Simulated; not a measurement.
# Collinear magnetic orders of FeCo (Wairauite), part 2 of 2

Aim: find out whether FeCo (Wairauite) carries moments, and which collinear order costs least.

Plane-wave spin-polarised DFT; first run at PBEsol; each input names its own settings.

So far, largest site moment (μB): step 2 (order 1, typed as ferro ++) 2.80; step 3 (start moments [2.8, -2.0] μB, initial order ferri +-) 2.80.

**4. Start 3: antiferro q=(1/2,1/2,1/2) +−+−**

Level of this step: PBEsol; plane-wave spin-polarised DFT, collinear, default PAW files, self-consistent single point.

Wavevectors q are in fractions of the reciprocal vectors of the first cell as typed.

This order needs a doubled cell of 4 atoms.

input.yaml

```yaml
crystal:
  lattice:
    - [5.714, 0.0, 0.0]
    - [2.857, 2.857, 0.0]
    - [2.857, 0.0, 2.857]
  atoms:
    - { symbol: Fe, position: [0.75, 0.5, 0.5], spin: 2.8 }
    - { symbol: Fe, position: [0.25, 0.5, 0.5], spin: -2.8 }
    - { symbol: Co, position: [0.0, 0.0, 0.0], spin: 2.0 }
    - { symbol: Co, position: [0.5, 0.0, 0.0], spin: -2.0 }
magnetization:
  spin_polarized: true
kpoints:
  mp_grid: { grid: [7, 14, 14] }
hamiltonian:
  xc: pbesol
scf:
  occupations: { method: fermi_dirac, width: 0.1 }
  lower_state_search: "off"
checkpoint:
  write: ground.run
  compress: false
  write_wavefunctions: false
  write_every: 100000
```

Command:

```
dft run input.yaml --threads 4 --pin off --max-ram 8192MiB --backend cpu --events-out ev --progress --plain --runs-dir out
```

Numbers of over 12 decimals in the logs are rounded to 6 here.

The program printed:

```text
[...]
Crystal: 4 atoms, lattice volume = 46.640 Å³
Basis set: ecut = 420 eV, 941 PW (Γ)
Bands: 46, of which v1, the nominal top of the filled ones, is band 33 counted from 1 (32 counted from 0)
Symmetry: 24 space group operations
[...]
k-points: 60 of 1372 (time reversal used)
[...]
Starting moments: Σ|m| = 9.6 μB on 4 of 4 sites
[...]
Absolute magnetization: 5.9733 μB (∫|ρ↑−ρ↓|, with the PAW one-centre terms)
[...]
Per-site moments (μB) at R_I (Å): [(2.792800, 1.020622), (-2.792800, 1.020622), (3.3686708829159935e-5, 1.020622), (-3.368670882915992e-5, 1.020622)]
Free energy (F): -19082.879629 eV
[...]
Internal energy: -19082.748786 eV  (E = F + TS)
E sigma→0 (E₀):  -19082.814208 eV
Entropy (-TS):   -0.130843 eV (-32.711 meV/atom)
Fermi energy:    17.596144 eV
[...]
[key lines of the parts left out:]
SCF converged after 28 iterations
Magnetization: 0.0000 μB (33.0000 up, 33.0000 down)
```

Elapsed: 9.3 s, on 4 threads of Arm Neoverse V1, shared host; peak memory 0.44 GiB; 36 s of CPU time.

Site moment by atom:

```csv
atom,site moment (μB)
Fe1,2.79
Fe2,-2.79
Co3,0.00
Co4,0.00
```

The run ends antiferromagnetic, with moments up to 2.79 μB; some typed moments fell under 0.15 μB, 216 meV an atom above the first run in free energy.

**5. Start 4: antiferro q=(0,0,1/2) +−+−**

A self-consistent run from these starting moments shows which magnetic state they lead to.

The cell is doubled to 4 atoms to hold this order.

This run holds the same structure in another cell (a 5.714 → 2.857 Å, b 4.040 → 2.857 Å, c 4.040 → 5.714 Å, α 60.0 → 90.0°, β 45.0 → 90.0°, γ 45.0 → 90.0°).

input.yaml, the sections that differ from step 4:

```yaml
crystal:
  lattice:
    - [2.857, 0.0, 0.0]
    - [0.0, 2.857, 0.0]
    - [0.0, 0.0, 5.714]
  atoms:
    - { symbol: Fe, position: [0.5, 0.5, 0.25], spin: 2.8 }
    - { symbol: Fe, position: [0.5, 0.5, 0.75], spin: -2.8 }
    - { symbol: Co, position: [0.0, 0.0, 0.0], spin: 2.0 }
    - { symbol: Co, position: [0.0, 0.0, 0.5], spin: -2.0 }
kpoints:
  mp_grid: { grid: [14, 14, 7] }
# magnetization, hamiltonian, scf, checkpoint: as in step 4
```

The program printed:

```text
[...]
Crystal: 4 atoms, lattice volume = 46.640 Å³
Basis set: ecut = 420 eV, 927 PW (Γ)
Bands: 46, of which v1, the nominal top of the filled ones, is band 33 counted from 1 (32 counted from 0)
Symmetry: 8 space group operations
[...]
k-points: 144 of 1372 (time reversal used)
[...]
Starting moments: Σ|m| = 9.6 μB on 4 of 4 sites
[...]
Absolute magnetization: 7.6809 μB (∫|ρ↑−ρ↓|, with the PAW one-centre terms)
[...]
Per-site moments (μB) at R_I (Å): [(2.795181, 1.020622), (-2.795181, 1.020622), (0.896594, 1.020622), (-0.896594, 1.020622)]
Free energy (F): -19082.844170 eV
[...]
Internal energy: -19082.684478 eV  (E = F + TS)
E sigma→0 (E₀):  -19082.764324 eV
Entropy (-TS):   -0.159693 eV (-39.923 meV/atom)
Fermi energy:    17.674286 eV
[...]
[key lines of the parts left out:]
SCF converged after 21 iterations
Magnetization: 0.0000 μB (33.0000 up, 33.0000 down)
```

The job ended after 14 s (4 threads; peak memory 0.6 GiB; 55 s of CPU time).

The run ends antiferromagnetic, with moments up to 2.80 μB, 225 meV an atom above the first run in free energy.

**6. Run 5 (antiferro q=(0,1/2,1/2) +−+−)**

This order needs a doubled cell of 4 atoms.

This run holds the same structure in another cell (b 2.857 → 5.714 Å, c 5.714 → 4.040 Å, α 90.0 → 45.0°).

input.yaml, the sections that differ from step 5:

```yaml
crystal:
  lattice:
    - [2.857, 0.0, 0.0]
    - [0.0, 5.714, 0.0]
    - [0.0, 2.857, 2.857]
  atoms:
    - { symbol: Fe, position: [0.5, 0.0, 0.5], spin: 2.8 }
    - { symbol: Fe, position: [0.5, 0.5, 0.5], spin: -2.8 }
    - { symbol: Co, position: [0.0, 0.0, 0.0], spin: 2.0 }
    - { symbol: Co, position: [0.0, 0.5, 0.0], spin: -2.0 }
kpoints:
  mp_grid: { grid: [14, 7, 14] }
# magnetization, hamiltonian, scf, checkpoint: as in step 5
```

The program printed:

```text
[...]
Crystal: 4 atoms, lattice volume = 46.640 Å³
Basis set: ecut = 420 eV, 929 PW (Γ)
Bands: 46, of which v1, the nominal top of the filled ones, is band 33 counted from 1 (32 counted from 0)
Symmetry: 8 space group operations
[...]
k-points: 256 of 1372
[...]
Starting moments: Σ|m| = 9.6 μB on 4 of 4 sites
[...]
Absolute magnetization: 6.8738 μB (∫|ρ↑−ρ↓|, with the PAW one-centre terms)
[...]
Per-site moments (μB) at R_I (Å): [(2.687205, 1.020622), (-2.687205, 1.020622), (0.639169, 1.020622), (-0.639169, 1.020622)]
Free energy (F): -19082.673798 eV
[...]
Internal energy: -19082.468539 eV  (E = F + TS)
E sigma→0 (E₀):  -19082.571169 eV
Entropy (-TS):   -0.205259 eV (-51.315 meV/atom)
Fermi energy:    17.659226 eV
[...]
[key lines of the parts left out:]
SCF converged after 32 iterations
Magnetization: 0.0000 μB (33.0000 up, 33.0000 down)
```

Elapsed: 21 s, on 4 threads; peak memory 0.86 GiB.

The run ends antiferromagnetic, with moments up to 2.69 μB, 268 meV an atom above the first run in free energy.

**7. Energies of the orders**

Lowest of the starts tried; no proof of the ground state; «order kept» is no where a typed moment turned over or fell under 0.15 μB. Ranking, by row:

```csv
typed order,final state,order kept,energy over the lowest (meV an atom),energy (meV a magnetic atom),largest moment (μB),net moment (μB a cell),atoms
ferri +-,ferromagnetic,no,0,0,2.795,4.523,2
ferro ++,ferromagnetic,yes,0,0,2.795,4.523,2
"antiferro q=(1/2,1/2,1/2) +-+-",antiferromagnetic,no,216.3,216.3,2.793,0,4
"antiferro q=(0,0,1/2) +-+-",antiferromagnetic,yes,225.2,225.2,2.795,0,4
"antiferro q=(0,1/2,1/2) +-+-",antiferromagnetic,yes,267.7,267.7,2.687,0,4
```

**8. What came out**

| Property | Result |
| --- | --- |
| lowest state found | ferromagnetic (typed ferri +−) |
| largest site moment in that state | 2.80 μB |
| net moment a cell in that state | 4.52 μB |
| next state | antiferromagnetic, 216 meV a magnetic atom higher |

What this shows: Of the runs that finished, the ferromagnetic state from the start «ferri +−» lies lowest, with moments up to 2.80 μB, 216 meV a magnetic atom below the next, an antiferromagnetic state. 2 of 5 starts lost or turned typed moments, so their energies belong to the state reached, not the one typed.

What this leaves open: Only free energies at a smearing of 0.1 eV are compared; with states at the Fermi level the differences shift at zero width. Only 4 distinct end states were reached, which is no proof of the ground state: further patterns and wavevectors are not in the ranking. The cell is a database entry; whether it is the phase that this substance takes at low temperature was not checked, so the results belong to this structure alone. The program's own search for lower states was off in the run that this rests on.

[Logs and program files are shortened in this print: banners, set-up blocks, solver, clock and traceback lines can be left out without a mark of their own.]

[Logs are printed without paths, hosts, clocks, repeated set-up lines and the standing remarks that a program may print on its own settings, such as how far it seeks lower states.]

[Hosts, paths, dates, database ids (printed as entryN), source tags and the programs' standing remarks are cut or masked in the printed files.]

[Where a cell is said to come from a database of computed structures, the database is the Materials Project.]
